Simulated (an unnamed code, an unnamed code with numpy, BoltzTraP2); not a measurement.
# YbI2: band edges, effective masses and transport, part 2 of 2

Wanted: the gap, valleys, effective masses and constant-relaxation-time transport of YbI2.

unnamed code; DFT PBEsol, scalar-relativistic, plane waves, PAW.

So far, gap on the ground-state mesh (eV): step 2 (a first look on a coarse mesh) 0.866; step 3 (relaxing the structure) 0.706; step 5 (tighter thresholds) 0.703; step 6 (band mesh and path) 0.703.

## (8) Transport from the interpolated bands

The bands are interpolated by star functions and summed on a fine mesh. With rigid bands and one relaxation time τ, the Seebeck coefficient is free of τ and the conductivities scale with it.

This step: DFT PBEsol, scalar-relativistic, plane waves, PAW (unnamed code with numpy post-processing).

Numbers from this step:

| Item | Value |
| --- | --- |
| hole density-of-states mass at 300 K | 35.7 m_e, all valleys |
| electron density-of-states mass at 300 K | 1.89 m_e, all valleys; rough where light |
| gap used | 0.6712 eV |

Rigid bands, constant relaxation time; rows that the mesh does not resolve are left out; y agrees with x. Transport, by row, the first 40 of 48 rows:

| T (K) | doping (cm^-3, + holes) | mu - E_VBM (eV) | S x (uV/K) | S z (uV/K) | sigma/tau x (1/(Ω m s)) | sigma/tau z (1/(Ω m s)) | kappa_e/tau x (W/(m K s)) | kappa_e/tau z (W/(m K s)) | S² sigma/tau x (W/(m K² s)) | S² sigma/tau z (W/(m K² s)) | R_H, B along z (cm³/C) | Lorenz number (1e-8 V²/K²) | conductivity mass (m_e) | minority/majority carriers | mean S with tau ~ 1/DOS (uV/K) |
| --- | --- | --- | --- | --- | --- | --- | --- | --- | --- | --- | --- | --- | --- | --- | --- |
| 300 | -1.00e21 | 0.8343 | -64 | -0.7 | 6.41e19 | 2.77e18 | 4.20e14 | 1.61e13 | 2.63e11 | 1200000 | -0.00374 | 2.18 | 0.645 | 5.20e-14 | -49.7 |
| 300 | -3.00e20 | 0.7443 | -125.5 | -81 | 2.06e19 | 1.77e18 | 1.31e14 | 7.78e12 | 3.25e11 | 1.16e10 | -0.0123 | 2.08 | 0.589 | 5.60e-12 | -78.9 |
| 300 | -1.00e20 | 0.6945 | -198.7 | -164.8 | 7.08e18 | 7.22e17 | 4.28e13 | 2.99e12 | 2.79e11 | 1.96e10 | -0.0367 | 1.99 | 0.568 | 1.20e-10 | -144.2 |
| 300 | -3.00e19 | 0.6549 | -293.3 | -263 | 2.15e18 | 2.32e17 | 1.26e13 | 9.33e11 | 1.85e11 | 1.60e10 | -0.122 | 1.93 | 0.561 | 1.80e-9 | -235.1 |
| 300 | -1.00e19 | 0.624 | -385.2 | -355.9 | 7.18e17 | 7.87e16 | 4.18e12 | 3.14e11 | 1.06e11 | 9.97e9 | -0.367 | 1.91 | 0.558 | 1.80e-8 | -325.7 |
| 300 | -3.00e18 | 0.5919 | -487.9 | -459 | 2.16e17 | 2.38e16 | 1.25e12 | 9.45e10 | 5.13e10 | 5.01e9 | -1.22 | 1.9 | 0.558 | 2.00e-7 | -427.9 |
| 300 | -1.00e18 | 0.5633 | -582.3 | -553.5 | 7.19e16 | 7.94e15 | 4.16e11 | 3.15e10 | 2.44e10 | 2.43e9 | -3.67 | 1.9 | 0.557 | 1.80e-6 | -522.1 |
| 300 | -1.00e17 | 0.5036 | -780.6 | -751.8 | 7.19e15 | 7.95e14 | 4.17e10 | 3.16e9 | 4.38e9 | 4.49e8 | -36.7 | 1.9 | 0.557 | 1.90e-4 | -720.3 |
| 300 | 1.00e17 | 0.2815 | 1062 | 1013 | 1.25e14 | 8.52e12 | 2.89e9 | 2.94e8 | 1.41e8 | 8740000 | 49.4 | 7.85 | 32.8 | 1.90e-4 | 152.1 |
| 300 | 1.00e18 | 0.222 | 891.2 | 858.1 | 1.24e15 | 8.37e13 | 2.15e9 | 1.37e8 | 9.81e8 | 61700000 | 7.33 | 0.579 | 33.1 | 1.90e-6 | 821.3 |
| 300 | 3.00e18 | 0.1936 | 796.8 | 763.8 | 3.70e15 | 2.51e14 | 5.72e9 | 3.34e8 | 2.35e9 | 1.47e8 | 2.45 | 0.513 | 33.1 | 2.10e-7 | 738.7 |
| 300 | 1.00e19 | 0.1624 | 693.1 | 660.1 | 1.23e16 | 8.36e14 | 1.88e10 | 1.08e9 | 5.93e9 | 3.65e8 | 0.736 | 0.505 | 33.1 | 1.90e-8 | 636.3 |
| 300 | 3.00e19 | 0.134 | 598.4 | 565.5 | 3.70e16 | 2.51e15 | 5.62e10 | 3.24e9 | 1.32e10 | 8.01e8 | 0.245 | 0.504 | 33.2 | 2.10e-9 | 541.8 |
| 300 | 1.00e20 | 0.1028 | 494.8 | 461.8 | 1.23e17 | 8.30e15 | 1.87e11 | 1.08e10 | 3.01e10 | 1.77e9 | 0.0733 | 0.504 | 33.3 | 1.90e-10 | 438.2 |
| 300 | 3.00e20 | 0.0742 | 400.3 | 367.3 | 3.65e17 | 2.45e16 | 5.52e11 | 3.20e10 | 5.85e10 | 3.31e9 | 0.0242 | 0.502 | 33.6 | 2.00e-11 | 343.8 |
| 300 | 1.00e21 | 0.0425 | 297.2 | 264.1 | 1.18e18 | 7.73e16 | 1.76e12 | 1.03e11 | 1.04e11 | 5.39e9 | 0.00708 | 0.499 | 34.8 | 1.80e-12 | 241.2 |
| 600 | -1.00e21 | 0.8237 | -110.6 | -28.2 | 6.26e19 | 2.32e18 | 7.13e14 | 1.88e13 | 7.66e11 | 1.84e9 | -0.00378 | 1.89 | 0.663 | 2.50e-6 | -90.2 |
| 600 | -3.00e20 | 0.7133 | -197.4 | -126.7 | 1.97e19 | 1.22e18 | 2.13e14 | 7.05e12 | 7.68e11 | 1.96e10 | -0.0125 | 1.78 | 0.624 | 7.10e-5 | -154.8 |
| 600 | -1.00e20 | 0.6417 | -284.8 | -220.1 | 6.70e18 | 4.80e17 | 7.13e13 | 2.54e12 | 5.43e11 | 2.32e10 | -0.0372 | 1.74 | 0.61 | 8.40e-4 | -234.2 |
| 600 | -3.00e19 | 0.5745 | -384.9 | -322.4 | 2.04e18 | 1.54e17 | 2.17e13 | 7.97e11 | 3.02e11 | 1.60e10 | -0.123 | 1.74 | 0.605 | 0.01 | -331.4 |
| 600 | -1.00e19 | 0.52 | -471.6 | -410 | 7.35e17 | 5.61e16 | 8.21e12 | 3.09e11 | 1.64e11 | 9.44e9 | -0.341 | 1.83 | - | 0.082 | -418 |
| 600 | -3.00e18 | 0.479 | -536.2 | -475.6 | 3.36e17 | 2.58e16 | 4.55e12 | 1.81e11 | 9.67e10 | 5.83e9 | -0.745 | 2.22 | - | 0.4 | -485.2 |
| 600 | -1.00e18 | 0.4632 | -559.3 | -499.7 | 2.49e17 | 1.91e16 | 3.98e12 | 1.65e11 | 7.78e10 | 4.76e9 | -1 | 2.62 | - | 0.73 | -514.4 |
| 600 | -1.00e17 | 0.4558 | -569.5 | -510.6 | 2.16e17 | 1.66e16 | 3.85e12 | 1.63e11 | 7.01e10 | 4.32e9 | -1.16 | 2.92 | - | 0.97 | -531.6 |
| 600 | 1.00e17 | 0.4541 | -571.7 | -512.9 | 2.09e17 | 1.60e16 | 3.83e12 | 1.63e11 | 6.84e10 | 4.22e9 | -1.19 | 3 | - | 0.97 | -534.4 |
| 600 | 1.00e18 | 0.4467 | -581 | -523.1 | 1.82e17 | 1.39e16 | 3.78e12 | 1.65e11 | 6.14e10 | 3.82e9 | -1.37 | 3.41 | - | 0.73 | -549.7 |
| 600 | 3.00e18 | 0.431 | -597 | -542.3 | 1.35e17 | 1.04e16 | 3.94e12 | 1.79e11 | 4.82e10 | 3.05e9 | -1.83 | 4.78 | - | 0.4 | -575.5 |
| 600 | 1.00e19 | 0.3904 | -586.3 | -554.9 | 6.55e16 | 4.94e15 | 5.89e12 | 2.91e11 | 2.25e10 | 1.52e9 | -3.56 | 14.8 | - | 0.083 | -640.9 |
| 600 | 3.00e19 | 0.3375 | -248 | -311.3 | 3.47e16 | 2.40e15 | 1.01e13 | 5.59e11 | 2.13e9 | 2.32e8 | -4.52 | 48.4 | 35.7 | 0.011 | -712.4 |
| 600 | 1.00e20 | 0.2757 | 357.5 | 294.5 | 4.87e16 | 2.86e15 | 7.14e12 | 4.65e11 | 6.23e9 | 2.48e8 | -0.615 | 24.5 | 84.3 | 9.80e-4 | -651.9 |
| 600 | 3.00e20 | 0.2188 | 432.7 | 409.3 | 1.28e17 | 7.16e15 | 2.81e12 | 1.91e11 | 2.39e10 | 1.20e9 | 0.00332 | 3.69 | 96.5 | 1.10e-4 | -140.8 |
| 600 | 1.00e21 | 0.1561 | 351 | 334.4 | 4.12e17 | 2.28e16 | 1.22e12 | 8.35e10 | 5.08e10 | 2.55e9 | 0.0105 | 0.498 | 99.8 | 9.70e-6 | 238.1 |
| 900 | -1.00e21 | 0.8044 | -143.3 | -55.3 | 6.08e19 | 1.90e18 | 9.48e14 | 1.98e13 | 1.25e12 | 5.81e9 | -0.00382 | 1.72 | 0.685 | 0.0011 | -122 |
| 900 | -3.00e20 | 0.6703 | -237.1 | -155.8 | 1.93e19 | 8.97e17 | 2.86e14 | 6.67e12 | 1.09e12 | 2.18e10 | -0.0124 | 1.63 | 0.655 | 0.021 | -206.5 |
| 900 | -1.00e20 | 0.5853 | -315.4 | -237 | 7.59e18 | 3.93e17 | 1.14e14 | 2.83e12 | 7.55e11 | 2.21e10 | -0.0318 | 1.65 | - | 0.16 | -281.8 |
| 900 | -3.00e19 | 0.5359 | -364.2 | -287 | 4.21e18 | 2.25e17 | 6.87e13 | 1.82e12 | 5.59e11 | 1.85e10 | -0.0573 | 1.79 | - | 0.54 | -331.2 |
| 900 | -1.00e19 | 0.5198 | -380.1 | -303.1 | 3.46e18 | 1.86e17 | 5.96e13 | 1.64e12 | 5.00e11 | 1.71e10 | -0.0697 | 1.89 | - | 0.81 | -347.8 |
| 900 | -3.00e18 | 0.5141 | -385.6 | -308.8 | 3.23e18 | 1.74e17 | 5.69e13 | 1.59e12 | 4.80e11 | 1.66e10 | -0.0747 | 1.94 | - | 0.94 | -353.8 |
| 900 | -1.00e18 | 0.5124 | -387.2 | -310.4 | 3.16e18 | 1.71e17 | 5.62e13 | 1.58e12 | 4.74e11 | 1.64e10 | -0.0762 | 1.95 | - | 0.98 | -355.5 |
| 900 | -1.00e17 | 0.5117 | -387.9 | -311.1 | 3.14e18 | 1.69e17 | 5.59e13 | 1.57e12 | 4.72e11 | 1.64e10 | -0.0769 | 1.96 | - | 1 | -356.2 |

Mean of the diagonal. Table of Seebeck coefficient by p-type doping:

| p-type doping (cm^-3) | 300 K (μV/K) | 600 K (μV/K) | 900 K (μV/K) |
| --- | --- | --- | --- |
| 1.0e17 | 1046 | -552 | -362 |
| 1.0e18 | 880 | -562 | -363 |
| 3.0e18 | 786 | -579 | -365 |
| 1.0e19 | 682 | -576 | -370 |
| 3.0e19 | 588 | -269 | -385 |
| 1.0e20 | 484 | 336 | -421 |
| 3.0e20 | 389 | 425 | -400 |
| 1.0e21 | 286 | 346 | -32.8 |

The density of states has structure finer than the step of the table below, so its rows give means over 0.2 eV, whole bins alone (the curve runs from -1.5 to 2.16 eV). Peaks (eV: height): -0.14: 162, -0.10: 235.

Density of states against energy, zero at the valence-band maximum; means over each step:

| energy (eV) | density of states (states/eV/cell) |
| --- | --- |
| -0.4 | 0 |
| -0.2 | 35.7 |
| 0.0 | 34.3 |
| 0.2 | 0 |
| 0.4 | 0 |
| 0.6 | 0.0314 |
| 0.8 | 0.941 |
| 1.0 | 1.29 |
| 1.2 | 1.43 |
| 1.4 | 1.61 |
| 1.6 | 1.98 |
| 1.8 | 1.89 |
| 2.0 | 2.36 |

The hot, lightly doped rows show conduction by both carriers. Its onset is set by the gap, which a semilocal level does not get right.

Settings: bands on 18×18×8 points, 1515 star functions (5 a point), sums on 90×90×48; no shift of the gap.

The thermal density-of-states mass of electrons, 1.9 mₑ, agrees with 1.8 mₑ from the curvature and the valley count.

## (9) BoltzTraP2

BoltzTraP2 reads the same dense bands, as an independent check.

This step: DFT PBEsol, scalar-relativistic, plane waves, PAW; rigid bands, constant relaxation time (BoltzTraP2 26.3.1).

On the command line:

```console
btp2 -vv -n 2 interpolate -m 10 -e -0.1 -E 0.1 boltztrap.boltztrap
btp2 -vv -n 2 integrate interpolation.bt2 200:900:200
```

It took 3.5 s on 2 threads of Intel Xeon 6975P-C (Granite Rapids), shared host; peak memory 0.79 GiB.

Resolved: 1.6 or more steps of the interpolation mesh to the thermal or Fermi wavevector, and some 400 points in the thermal shell; interpolated between the rows of .condtens and .halltens to the stated doping; y agrees with x. Transport, by row:

| T (K) | doping (cm^-3, + holes) | mu - E_VBM (eV) | S x (uV/K) | S z (uV/K) | sigma/tau x (1/(Ω m s)) | sigma/tau z (1/(Ω m s)) | kappa_e/tau x (W/(m K s)) | kappa_e/tau z (W/(m K s)) | R_H xyz, B along z (cm³/C) | resolved by the mesh |
| --- | --- | --- | --- | --- | --- | --- | --- | --- | --- | --- |
| 200 | -1.00e21 | 0.8356 | -40.9 | 5.8 | 6.30e19 | 2.90e18 | 3.07e14 | 1.25e13 | -0.00386 | no |
| 200 | -3.00e20 | 0.7502 | -86.8 | -59 | 2.06e19 | 1.99e18 | 9.78e13 | 7.10e12 | -0.0125 | no |
| 200 | -1.00e20 | 0.7053 | -150.7 | -130 | 7.23e18 | 8.07e17 | 2.99e13 | 2.83e12 | -0.0366 | no |
| 200 | -3.00e19 | 0.6738 | -236.5 | -220.5 | 2.22e18 | 2.63e17 | 8.87e12 | 8.61e11 | -0.121 | no |
| 200 | -1.00e19 | 0.6516 | -326.2 | -311.1 | 7.46e17 | 8.97e16 | 2.88e12 | 2.86e11 | -0.361 | no |
| 200 | -1.00e18 | 0.6104 | -522.9 | -507.6 | 7.48e16 | 9.07e15 | 2.82e11 | 2.86e10 | -3.62 | no |
| 400 | -1.00e21 | 0.8317 | -81.2 | -9.2 | 6.35e19 | 2.63e18 | 5.30e14 | 1.77e13 | -0.00377 | yes |
| 400 | -3.00e20 | 0.7357 | -154.5 | -98.7 | 2.03e19 | 1.56e18 | 1.62e14 | 7.71e12 | -0.0124 | yes |
| 400 | -1.00e20 | 0.6793 | -234.3 | -187.8 | 6.95e18 | 6.29e17 | 5.39e13 | 2.90e12 | -0.0369 | yes |
| 400 | -3.00e19 | 0.6308 | -331.8 | -288.7 | 2.11e18 | 2.02e17 | 1.61e13 | 9.06e11 | -0.123 | yes |
| 400 | -1.00e19 | 0.5908 | -424.6 | -382.5 | 7.05e17 | 6.85e16 | 5.35e12 | 3.05e11 | -0.368 | yes |
| 400 | -1.00e18 | 0.5106 | -621.7 | -580.2 | 7.09e16 | 6.93e15 | 5.41e11 | 3.10e10 | -3.66 | yes |
| 600 | -1.00e21 | 0.8236 | -110.5 | -28.1 | 6.25e19 | 2.31e18 | 7.15e14 | 1.88e13 | -0.00379 | yes |
| 600 | -3.00e20 | 0.7131 | -197.1 | -126.7 | 1.97e19 | 1.22e18 | 2.14e14 | 7.06e12 | -0.0125 | yes |
| 600 | -1.00e20 | 0.6414 | -284.4 | -219.9 | 6.70e18 | 4.79e17 | 7.15e13 | 2.55e12 | -0.0372 | yes |
| 600 | -3.00e19 | 0.5742 | -384.3 | -322.1 | 2.04e18 | 1.54e17 | 2.18e13 | 8.00e11 | -0.123 | yes |
| 600 | -1.00e19 | 0.5198 | -470.9 | -409.6 | 7.37e17 | 5.62e16 | 8.25e12 | 3.10e11 | -0.341 | yes |
| 800 | -1.00e21 | 0.8116 | -133.5 | -46.5 | 6.14e19 | 2.02e18 | 8.75e14 | 1.93e13 | -0.00381 | yes |
| 800 | -3.00e20 | 0.6848 | -226.4 | -147.8 | 1.93e19 | 9.79e17 | 2.60e14 | 6.62e12 | -0.0125 | yes |
| 800 | -1.00e20 | 0.5994 | -313 | -238.2 | 6.82e18 | 3.92e17 | 9.20e13 | 2.48e12 | -0.0357 | yes |
| 800 | -3.00e19 | 0.5343 | -386.6 | -313.4 | 2.83e18 | 1.69e17 | 4.11e13 | 1.18e12 | -0.0864 | yes |
| 800 | -1.00e19 | 0.5078 | -416.7 | -344 | 1.96e18 | 1.18e17 | 3.13e13 | 9.52e11 | -0.125 | yes |
| 800 | -1.00e18 | 0.4945 | -431.3 | -359 | 1.62e18 | 9.82e16 | 2.81e13 | 8.86e11 | -0.15 | no |
| 800 | 1.00e18 | 0.491 | -435 | -362.9 | 1.55e18 | 9.36e16 | 2.74e13 | 8.74e11 | -0.158 | no |

Where its mesh resolves the carriers it lies within 1 µV/K of the own sums, in the mean over directions.

## (10) Summary of results

* gap: 0.671 eV, indirect
* valence-band maximum: Γ
* conduction-band minimum: M
* electron masses (mₑ): 0.223, 1.01, 2.74
* electron valleys: 3
* hole masses along [100], from the top branch down (mₑ): 6.27, 2.19, 6.52
* hole masses along [001], from the top branch down (mₑ): 30.6, 30.6, 4.02
* Seebeck coefficient at 300 K, n-type 1e19 cm⁻³ (x, y, z): -385, -385, -356 µV/K
* Seebeck coefficient at 300 K, p-type 1e19 cm⁻³ (x, y, z): 693, 693, 660 µV/K

In words: YbI2 has an indirect gap of 0.67 eV at this level, from Γ to M, with conductivity masses of 0.51 mₑ (from the curvature) for electrons and 33 mₑ (thermal average) for holes. The conduction valley is strongly anisotropic: its heaviest mass is 12 times its lightest. The valence top is 2-fold degenerate, so holes have several branches whose masses depend on direction. At 1e20 cm⁻³ and 300 K the power factor over τ is larger for electrons, by a factor of 9.3; equal relaxation times are assumed, which favours heavy bands. At low doping and high temperature, carriers excited across this gap cut the Seebeck coefficient and raise the Lorenz number. BoltzTraP2 and the finer own interpolation differ by 0 µV/K in the median over 5 shared points, 1 at most. Between 1e17 and 1e18 cm⁻³ the Seebeck coefficient of electrons falls by 198 µV/K, the (k/e) ln 10 = 198 µV/K a decade of a non-degenerate gas. At 300 K and 1e18 cm⁻³ the holes give a Lorenz number of 0.58e-8 V²/K², against 1.86e-8 for one parabolic band: bands that are flat along one direction or narrow against kT pull it down (1.49e-8 in two dimensions). Holes this heavy tend to trap themselves as small polarons, for which band transport fails. Semilocal functionals usually give gaps that are too small, and light masses that are too light along with them. Spin–orbit coupling is left out, which can shift and split bands of the heavier elements. The run has no spin, although the cell holds d or f elements that can carry moments. If the crystal is layered, the relaxed spacing and all that follows from it lack the dispersion forces that bind the layers.

[Launcher and loader lines and one remark on files are left out of these logs.]

[Logs are printed without paths, hosts, clocks, repeated set-up lines and the standing remarks that a program may print on its own settings, such as how far it seeks lower states.]

[Hosts, paths, dates, database ids (printed as entryN), source tags and the programs' standing remarks are cut or masked in the printed files.]
